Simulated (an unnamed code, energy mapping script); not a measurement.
# NiI2: energy mapping under LDA+U (6 eV), part 2 of 3

Aim: the exchange couplings of NiI2 from the energies of a few collinear orders, and the ordering temperature that they give.

LDA with U = 6 eV on Ni d, ortho-atomic projectors; plane waves, U on orthogonalised atomic orbitals unless named otherwise, collinear spin, no spin–orbit coupling.

So far. Step 4 (Compensated +− start in cell A (6 atoms)): The run ends antiferromagnetic, 5.89 meV a magnetic atom above the parallel order of its cell. Step 5 (Parallel start in cell B (9 atoms)): The run ends ferromagnetic. For each magnetic atom its energy differs from the parallel run of the first cell by -0.40 meV, an error that one common reference would have brought in.

The database entry behind the starting cell differs from later determinations by our own check (an axis about 0.9 % short against later determinations), so it need not match the best structure at ambient conditions.

## Step 6: Uncompensated ++− start in cell B (9 atoms)

This order reverses 4 of the 6 neighbours at 3.89 Å, 0 of the 6 neighbours at 6.74 Å and 2.67 of the 6 neighbours at 6.92 Å, counted for an average magnetic atom.

Contents of input.yaml:

```yaml
crystal:
  lattice:
    - [-5.838, -3.370570872, 0.0]
    - [-5.838, 3.370570872, 0.0]
    - [-1.946, -1.123523624, -6.544666667]
  atoms:
    - { symbol: Ni, position: [0.666666667, 0.666666667, 0.0], spin: 2.0 }
    - { symbol: Ni, position: [0.333333333, 0.333333333, 0.0], spin: 2.0 }
    - { symbol: Ni, position: [0.0, 0.0, 0.0], spin: -2.0 }
    - { symbol: I, position: [0.916666667, 0.666666667, 0.25] }
    - { symbol: I, position: [0.583333333, 0.333333333, 0.25] }
    - { symbol: I, position: [0.25, 0.0, 0.25] }
    - { symbol: I, position: [0.416666667, 0.666666667, 0.75] }
    - { symbol: I, position: [0.083333333, 0.333333333, 0.75] }
    - { symbol: I, position: [0.75, 0.0, 0.75] }
magnetization:
  spin_polarized: true
kpoints:
  mp_grid: { grid: [5, 5, 4] }
hamiltonian:
  xc: lda
  hubbard:
    sites:
      - { species: Ni, l: d, u_eff: 6.0 }
      - { site: 0, l: d, u_eff: 6.0, starting_ns: [{ spin: up, occupation_matrix: ni1_major }, { spin: down, occupation_matrix: ni1_minor }] }
      - { site: 1, l: d, u_eff: 6.0, starting_ns: [{ spin: up, occupation_matrix: ni1_major }, { spin: down, occupation_matrix: ni1_minor }] }
      - { site: 2, l: d, u_eff: 6.0, starting_ns: [{ spin: up, occupation_matrix: ni1_minor }, { spin: down, occupation_matrix: ni1_major }] }
    projectors: ortho-atomic
    occupation_matrices:
      ni1_major:
        matrix:
          - [0.996, 0.0, 0.0, 0.0, 0.0]
          - [0.0, 0.997, 0.0, 0.0, 0.0]
          - [0.0, 0.0, 0.997, 0.0, 0.0]
          - [0.0, 0.0, 0.0, 0.996, 0.0]
          - [0.0, 0.0, 0.0, 0.0, 0.996]
      ni1_minor:
        matrix:
          - [0.993, 0.0, 0.0, 0.0, 0.0]
          - [0.0, 0.525, 0.0, 0.0, 0.312]
          - [0.0, 0.0, 0.525, 0.312, 0.0]
          - [0.0, 0.0, 0.312, 0.784, 0.0]
          - [0.0, 0.312, 0.0, 0.0, 0.784]
scf:
  occupations: { method: fermi_dirac, width: 0.05 }
output:
  eigenvalues: true
```

Command:

```sh
$ dft run input.yaml --threads 4 --pin off --max-ram 8192MiB --backend cpu --events-out ev --progress --plain --runs-dir out
```

Numbers of over 12 decimals in the logs are rounded to 6 here.

The program printed:

```text
[...]
Crystal: 9 atoms, lattice volume = 257.564 Å³
Basis set: ecut = 420 eV, 5041 PW (Γ)
Bands: 98, of which v1, the nominal top of the filled ones, is band 78 counted from 1 (77 counted from 0)
Symmetry: 4 space group operations
[...]
k-points: 33 of 100
[...]
Starting moments: Σ|m| = 6 μB on 3 of 9 sites
[...]
k-point 0 ↑: bands = [... 74 lower, 7.4148, 7.4751, 7.5388, 7.6484, 7.6489, 8.8681, 9.0988, 11.4037, ... 16 higher]
  k-point 1 ↑: bands = [... 74 lower, 6.7923, 7.4674, 7.4676, 7.6242, 7.6295, 8.9588, 9.0700, 11.5002, ... 16 higher]
  k-point 2 ↑: bands = [... 74 lower, 6.8273, 7.4431, 7.4434, 7.5791, 7.6311, 9.0211, 9.0646, 11.5213, ... 16 higher]
  k-point 32 ↓: bands = [... 74 lower, 6.6660, 7.0202, 7.3728, 8.8150, 8.8582, 9.0076, 9.1105, 10.9309, ... 16 higher]
Occupation matrices written to <dir>
[key lines of the parts left out:]
SCF converged after 21 iterations
Magnetization: 2.0000 μB (79.0000 up, 77.0000 down)
Free energy (F): -61450.162075 eV
Fermi energy:    8.205405 eV
```

The job ended after 48 s (4 threads of Arm Neoverse V1, shared host; peak memory 1.7 GiB; 3.1 min of CPU time).

The run ends ferrimagnetic, 12.78 meV a magnetic atom below the parallel order of its cell.

## Step 7: Run 5 (parallel; cell C, 6 atoms)

The parallel order again, as the reference for this cell.

Contents of input.yaml:

```yaml
crystal:
  lattice:
    - [1.946, -3.370570872, 0.0]
    - [3.892, 0.0, 0.0]
    - [1.946, -1.123523624, 13.089333334]
  atoms:
    - { symbol: Ni, position: [0.0, 0.0, 0.0], spin: 2.0 }
    - { symbol: Ni, position: [0.5, 0.5, 0.5], spin: 2.0 }
    - { symbol: I, position: [0.875, 0.875, 0.375] }
    - { symbol: I, position: [0.375, 0.375, 0.875] }
    - { symbol: I, position: [0.625, 0.625, 0.125] }
    - { symbol: I, position: [0.125, 0.125, 0.625] }
magnetization:
  spin_polarized: true
kpoints:
  mp_grid: { grid: [8, 8, 8] }
hamiltonian:
  xc: lda
  hubbard:
    sites:
      - { species: Ni, l: d, u_eff: 6.0 }
      - { site: 0, l: d, u_eff: 6.0, starting_ns: [{ spin: up, occupation_matrix: ni1_major }, { spin: down, occupation_matrix: ni1_minor }] }
      - { site: 1, l: d, u_eff: 6.0, starting_ns: [{ spin: up, occupation_matrix: ni1_major }, { spin: down, occupation_matrix: ni1_minor }] }
    projectors: ortho-atomic
    occupation_matrices:
      ni1_major:
        matrix:
          - [0.996, 0.0, 0.0, 0.0, 0.0]
          - [0.0, 0.997, 0.0, 0.0, 0.0]
          - [0.0, 0.0, 0.997, 0.0, 0.0]
          - [0.0, 0.0, 0.0, 0.996, 0.0]
          - [0.0, 0.0, 0.0, 0.0, 0.996]
      ni1_minor:
        matrix:
          - [0.993, 0.0, 0.0, 0.0, 0.0]
          - [0.0, 0.525, 0.0, 0.0, 0.312]
          - [0.0, 0.0, 0.525, 0.312, 0.0]
          - [0.0, 0.0, 0.312, 0.784, 0.0]
          - [0.0, 0.312, 0.0, 0.0, 0.784]
scf:
  occupations: { method: fermi_dirac, width: 0.05 }
output:
  eigenvalues: true
```

The program printed:

```text
[...]
Crystal: 6 atoms, lattice volume = 171.709 Å³
Basis set: ecut = 420 eV, 3385 PW (Γ)
Bands: 65, of which v1, the nominal top of the filled ones, is band 52 counted from 1 (51 counted from 0)
Symmetry: 24 space group operations
[...]
k-points: 65 of 512
[...]
Starting moments: Σ|m| = 4 μB on 2 of 6 sites
[...]
k-point 0 ↑: bands = [... 48 lower, 7.6000, 7.6000, 7.7587, 7.7587, 7.9549, 7.9549, 11.3582, 12.5327, ... 9 higher]
  k-point 1 ↑: bands = [... 48 lower, 7.5840, 7.5840, 7.7743, 7.7743, 7.9502, 7.9502, 11.4276, 12.5414, ... 9 higher]
  k-point 2 ↑: bands = [... 48 lower, 7.5486, 7.5486, 7.8088, 7.8088, 7.9362, 7.9362, 11.6167, 12.5670, ... 9 higher]
  k-point 64 ↓: bands = [... 48 lower, 6.0162, 6.1296, 8.6745, 8.8290, 8.9080, 8.9439, 11.3427, 12.0659, ... 9 higher]
Occupation matrices written to <dir>
[key lines of the parts left out:]
SCF converged after 20 iterations
Magnetization: 3.9994 μB (53.9997 up, 50.0003 down)
Free energy (F): -40966.748573 eV
Fermi energy:    8.227595 eV
```

The job ended after 39 s (4 threads; peak memory 1.4 GiB; 2.6 min of CPU time).

The run ends ferromagnetic. For each magnetic atom its energy differs from the parallel run of the first cell by -0.05 meV, an error that one common reference would have brought in.

## Step 8: Order 6: compensated +−, cell C of 6 atoms

This order reverses 0 of the 6 neighbours at 3.89 Å, 0 of the 6 neighbours at 6.74 Å and 6 of the 6 neighbours at 6.92 Å, counted for an average magnetic atom.

input.yaml: that of step 7 with these lines changed.

```diff
@@ -7,3 +7,3 @@
     - { symbol: Ni, position: [0.0, 0.0, 0.0], spin: 2.0 }
-    - { symbol: Ni, position: [0.5, 0.5, 0.5], spin: 2.0 }
+    - { symbol: Ni, position: [0.5, 0.5, 0.5], spin: -2.0 }
     - { symbol: I, position: [0.875, 0.875, 0.375] }
@@ -22,3 +22,3 @@
       - { site: 0, l: d, u_eff: 6.0, starting_ns: [{ spin: up, occupation_matrix: ni1_major }, { spin: down, occupation_matrix: ni1_minor }] }
-      - { site: 1, l: d, u_eff: 6.0, starting_ns: [{ spin: up, occupation_matrix: ni1_major }, { spin: down, occupation_matrix: ni1_minor }] }
+      - { site: 1, l: d, u_eff: 6.0, starting_ns: [{ spin: up, occupation_matrix: ni1_minor }, { spin: down, occupation_matrix: ni1_major }] }
     projectors: ortho-atomic
```

The program printed:

```text
[...]
Crystal: 6 atoms, lattice volume = 171.709 Å³
Basis set: ecut = 420 eV, 3385 PW (Γ)
Bands: 65, of which v1, the nominal top of the filled ones, is band 52 counted from 1 (51 counted from 0)
Symmetry: 12 space group operations
[...]
k-points: 65 of 512
[...]
Starting moments: Σ|m| = 4 μB on 2 of 6 sites
[...]
k-point 0 ↑: bands = [... 48 lower, 7.7090, 7.7090, 7.8618, 7.8618, 9.2920, 9.2920, 11.4559, 12.5828, ... 9 higher]
  k-point 1 ↑: bands = [... 48 lower, 7.6956, 7.6956, 7.8699, 7.8699, 9.2920, 9.2920, 11.5252, 12.5908, ... 9 higher]
  k-point 2 ↑: bands = [... 48 lower, 7.6649, 7.6649, 7.8862, 7.8862, 9.2918, 9.2918, 11.7135, 12.6121, ... 9 higher]
  k-point 64 ↓: bands = [... 48 lower, 5.9428, 5.9464, 6.6289, 6.8678, 8.7557, 8.9269, 11.2143, 11.9529, ... 9 higher]
Occupation matrices written to <dir>
[key lines of the parts left out:]
SCF converged after 14 iterations
Magnetization: 0.0000 μB (52.0000 up, 52.0000 down)
Free energy (F): -40966.788589 eV
Fermi energy:    8.261387 eV
```

Run time: 31 s. Hardware: 4 threads; peak memory 1.4 GiB.

The run ends antiferromagnetic, 20.05 meV a magnetic atom below the parallel order of its cell.

## Step 9: Order 7: parallel, cell D of 6 atoms

A new cell needs its own zero of energy.

This run holds the same structure in another cell (b 3.892 → 6.741 Å, c 13.281 → 6.920 Å, α 81.6 → 99.3°, β 81.6 → 106.3°, γ 60.0 → 90.0°).

Contents of input.yaml:

```yaml
crystal:
  lattice:
    - [-3.892, 0.0, 0.0]
    - [0.0, 6.741141744, 0.0]
    - [1.946, -1.123523624, -6.544666667]
  atoms:
    - { symbol: Ni, position: [0.0, 0.0, 0.0], spin: 2.0 }
    - { symbol: Ni, position: [0.5, 0.5, 0.0], spin: 2.0 }
    - { symbol: I, position: [0.625, 0.875, 0.25] }
    - { symbol: I, position: [0.125, 0.375, 0.25] }
    - { symbol: I, position: [0.875, 0.625, 0.75] }
    - { symbol: I, position: [0.375, 0.125, 0.75] }
magnetization:
  spin_polarized: true
kpoints:
  mp_grid: { grid: [7, 4, 7] }
hamiltonian:
  xc: lda
  hubbard:
    sites:
      - { species: Ni, l: d, u_eff: 6.0 }
      - { site: 0, l: d, u_eff: 6.0, starting_ns: [{ spin: up, occupation_matrix: ni1_major }, { spin: down, occupation_matrix: ni1_minor }] }
      - { site: 1, l: d, u_eff: 6.0, starting_ns: [{ spin: up, occupation_matrix: ni1_major }, { spin: down, occupation_matrix: ni1_minor }] }
    projectors: ortho-atomic
    occupation_matrices:
      ni1_major:
        matrix:
          - [0.996, 0.0, 0.0, 0.0, 0.0]
          - [0.0, 0.997, 0.0, 0.0, 0.0]
          - [0.0, 0.0, 0.997, 0.0, 0.0]
          - [0.0, 0.0, 0.0, 0.996, 0.0]
          - [0.0, 0.0, 0.0, 0.0, 0.996]
      ni1_minor:
        matrix:
          - [0.993, 0.0, 0.0, 0.0, 0.0]
          - [0.0, 0.525, 0.0, 0.0, 0.312]
          - [0.0, 0.0, 0.525, 0.312, 0.0]
          - [0.0, 0.0, 0.312, 0.784, 0.0]
          - [0.0, 0.312, 0.0, 0.0, 0.784]
scf:
  occupations: { method: fermi_dirac, width: 0.05 }
output:
  eigenvalues: true
```

The program printed:

```text
[...]
Crystal: 6 atoms, lattice volume = 171.709 Å³
Basis set: ecut = 420 eV, 3379 PW (Γ)
Bands: 65, of which v1, the nominal top of the filled ones, is band 52 counted from 1 (51 counted from 0)
Symmetry: 8 space group operations
[...]
k-points: 60 of 196
[...]
Starting moments: Σ|m| = 4 μB on 2 of 6 sites
[...]
k-point 0 ↑: bands = [... 48 lower, 7.1785, 7.4268, 7.5999, 7.6001, 7.7585, 7.7588, 11.1994, 11.3582, ... 9 higher]
  k-point 1 ↑: bands = [... 48 lower, 7.0665, 7.2810, 7.5371, 7.5373, 7.8196, 7.8198, 10.9413, 11.6867, ... 9 higher]
  k-point 2 ↑: bands = [... 48 lower, 7.1323, 7.4517, 7.4519, 7.4797, 7.9012, 7.9014, 10.4574, 12.3270, ... 9 higher]
  k-point 59 ↓: bands = [... 48 lower, 6.4302, 6.4477, 8.9420, 9.0843, 9.0897, 9.2683, 10.8036, 11.2508, ... 9 higher]
Occupation matrices written to <dir>
[key lines of the parts left out:]
SCF converged after 20 iterations
Magnetization: 3.9995 μB (53.9997 up, 50.0003 down)
Free energy (F): -40966.748564 eV
Fermi energy:    8.221725 eV
```

The job ended after 48 s (4 threads; peak memory 1.3 GiB).

The run ends ferromagnetic. For each magnetic atom its energy differs from the parallel run of the first cell by -0.06 meV, an error that one common reference would have brought in.

## Step 10: Order 8: compensated +−, cell D of 6 atoms

This order reverses 4 of the 6 neighbours at 3.89 Å, 4 of the 6 neighbours at 6.74 Å and 2 of the 6 neighbours at 6.92 Å, counted for an average magnetic atom.

input.yaml: that of step 9 with these lines changed.

```diff
@@ -7,3 +7,3 @@
     - { symbol: Ni, position: [0.0, 0.0, 0.0], spin: 2.0 }
-    - { symbol: Ni, position: [0.5, 0.5, 0.0], spin: 2.0 }
+    - { symbol: Ni, position: [0.5, 0.5, 0.0], spin: -2.0 }
     - { symbol: I, position: [0.625, 0.875, 0.25] }
@@ -22,3 +22,3 @@
       - { site: 0, l: d, u_eff: 6.0, starting_ns: [{ spin: up, occupation_matrix: ni1_major }, { spin: down, occupation_matrix: ni1_minor }] }
-      - { site: 1, l: d, u_eff: 6.0, starting_ns: [{ spin: up, occupation_matrix: ni1_major }, { spin: down, occupation_matrix: ni1_minor }] }
+      - { site: 1, l: d, u_eff: 6.0, starting_ns: [{ spin: up, occupation_matrix: ni1_minor }, { spin: down, occupation_matrix: ni1_major }] }
     projectors: ortho-atomic
```

The program printed:

```text
[...]
Crystal: 6 atoms, lattice volume = 171.709 Å³
Basis set: ecut = 420 eV, 3379 PW (Γ)
Bands: 65, of which v1, the nominal top of the filled ones, is band 52 counted from 1 (51 counted from 0)
Symmetry: 4 space group operations
[...]
k-points: 60 of 196
[...]
Starting moments: Σ|m| = 4 μB on 2 of 6 sites
[...]
k-point 0 ↑: bands = [... 48 lower, 7.5030, 7.5293, 7.6797, 7.6833, 9.0496, 9.1063, 11.3072, 11.4937, ... 9 higher]
  k-point 1 ↑: bands = [... 48 lower, 7.3661, 7.5631, 7.6518, 7.6763, 9.0842, 9.1428, 11.0723, 11.7944, ... 9 higher]
  k-point 2 ↑: bands = [... 48 lower, 7.5051, 7.5362, 7.6529, 7.7558, 9.1613, 9.2375, 10.5884, 12.4341, ... 9 higher]
  k-point 59 ↓: bands = [... 48 lower, 6.1780, 6.3812, 7.2148, 7.5077, 8.9801, 9.1762, 10.6672, 11.1301, ... 9 higher]
Occupation matrices written to <dir>
[key lines of the parts left out:]
SCF converged after 19 iterations
Magnetization: -0.0000 μB (52.0000 up, 52.0000 down)
Free energy (F): -40966.762273 eV
Fermi energy:    8.251187 eV
```

Elapsed: 48 s, on 4 threads; peak memory 1.3 GiB.

The run ends antiferromagnetic, 6.89 meV a magnetic atom below the parallel order of its cell.

## Step 11: Run 9 (parallel; cell E, 9 atoms)

The parallel order again, as the reference for this cell.

Contents of input.yaml:

```yaml
crystal:
  lattice:
    - [1.946, -3.370570872, 0.0]
    - [-3.892, 0.0, 0.0]
    - [0.0, 0.0, -19.634000001]
  atoms:
    - { symbol: Ni, position: [0.666666667, 0.333333333, 0.666666667], spin: 2.0 }
    - { symbol: Ni, position: [0.333333333, 0.666666667, 0.333333333], spin: 2.0 }
    - { symbol: Ni, position: [0.0, 0.0, 0.0], spin: 2.0 }
    - { symbol: I, position: [0.666666667, 0.333333333, 0.416666667] }
    - { symbol: I, position: [0.333333333, 0.666666667, 0.083333333] }
    - { symbol: I, position: [0.0, 0.0, 0.75] }
    - { symbol: I, position: [0.666666667, 0.333333333, 0.916666667] }
    - { symbol: I, position: [0.333333333, 0.666666667, 0.583333333] }
    - { symbol: I, position: [0.0, 0.0, 0.25] }
magnetization:
  spin_polarized: true
kpoints:
  mp_grid: { grid: [8, 8, 2] }
hamiltonian:
  xc: lda
  hubbard:
    sites:
      - { species: Ni, l: d, u_eff: 6.0 }
      - { site: 0, l: d, u_eff: 6.0, starting_ns: [{ spin: up, occupation_matrix: ni1_major }, { spin: down, occupation_matrix: ni1_minor }] }
      - { site: 1, l: d, u_eff: 6.0, starting_ns: [{ spin: up, occupation_matrix: ni1_major }, { spin: down, occupation_matrix: ni1_minor }] }
      - { site: 2, l: d, u_eff: 6.0, starting_ns: [{ spin: up, occupation_matrix: ni1_major }, { spin: down, occupation_matrix: ni1_minor }] }
    projectors: ortho-atomic
    occupation_matrices:
      ni1_major:
        matrix:
          - [0.996, 0.0, 0.0, 0.0, 0.0]
          - [0.0, 0.997, 0.0, 0.0, 0.0]
          - [0.0, 0.0, 0.997, 0.0, 0.0]
          - [0.0, 0.0, 0.0, 0.996, 0.0]
          - [0.0, 0.0, 0.0, 0.0, 0.996]
      ni1_minor:
        matrix:
          - [0.993, 0.0, 0.0, 0.0, 0.0]
          - [0.0, 0.525, 0.0, 0.0, 0.312]
          - [0.0, 0.0, 0.525, 0.312, 0.0]
          - [0.0, 0.0, 0.312, 0.784, 0.0]
          - [0.0, 0.312, 0.0, 0.0, 0.784]
scf:
  occupations: { method: fermi_dirac, width: 0.05 }
output:
  eigenvalues: true
```

The program printed:

```text
[...]
Crystal: 9 atoms, lattice volume = 257.564 Å³
Basis set: ecut = 420 eV, 5093 PW (Γ)
Bands: 98, of which v1, the nominal top of the filled ones, is band 78 counted from 1 (77 counted from 0)
Symmetry: 36 space group operations
[...]
k-points: 20 of 128
[...]
Starting moments: Σ|m| = 6 μB on 3 of 9 sites
[...]
k-point 0 ↑: bands = [... 74 lower, 7.6000, 7.7587, 7.7587, 7.9219, 7.9219, 7.9219, 7.9219, 11.3582, ... 16 higher]
  k-point 1 ↑: bands = [... 74 lower, 7.5220, 7.8345, 7.8345, 7.8345, 7.8345, 7.9549, 7.9549, 11.7873, ... 16 higher]
  k-point 2 ↑: bands = [... 74 lower, 7.2811, 7.3201, 7.3323, 7.5528, 7.7048, 7.8258, 7.9319, 12.0359, ... 16 higher]
  k-point 19 ↓: bands = [... 74 lower, 6.1705, 8.6745, 8.7220, 8.7220, 8.9080, 9.0221, 9.0221, 11.5503, ... 16 higher]
Occupation matrices written to <dir>
[key lines of the parts left out:]
SCF converged after 20 iterations
Magnetization: 5.9991 μB (80.9995 up, 75.0005 down)
Free energy (F): -61450.122855 eV
Fermi energy:    8.227447 eV
```

Elapsed: 31 s, on 4 threads; peak memory 1.3 GiB.

The run ends ferromagnetic. For each magnetic atom its energy differs from the parallel run of the first cell by -0.05 meV, an error that one common reference would have brought in.

(Part 2 of 3 ends here.)

[Logs and program files are shortened in this print: banners, set-up blocks, solver, clock and traceback lines can be left out without a mark of their own.]

[Logs are printed without paths, hosts, clocks, repeated set-up lines and the standing remarks that a program may print on its own settings, such as how far it seeks lower states.]

[Hosts, paths, dates, database ids (printed as entryN), source tags and the programs' standing remarks are cut or masked in the printed files.]

[Where a cell is said to come from a database of computed structures, the database is the Materials Project.]
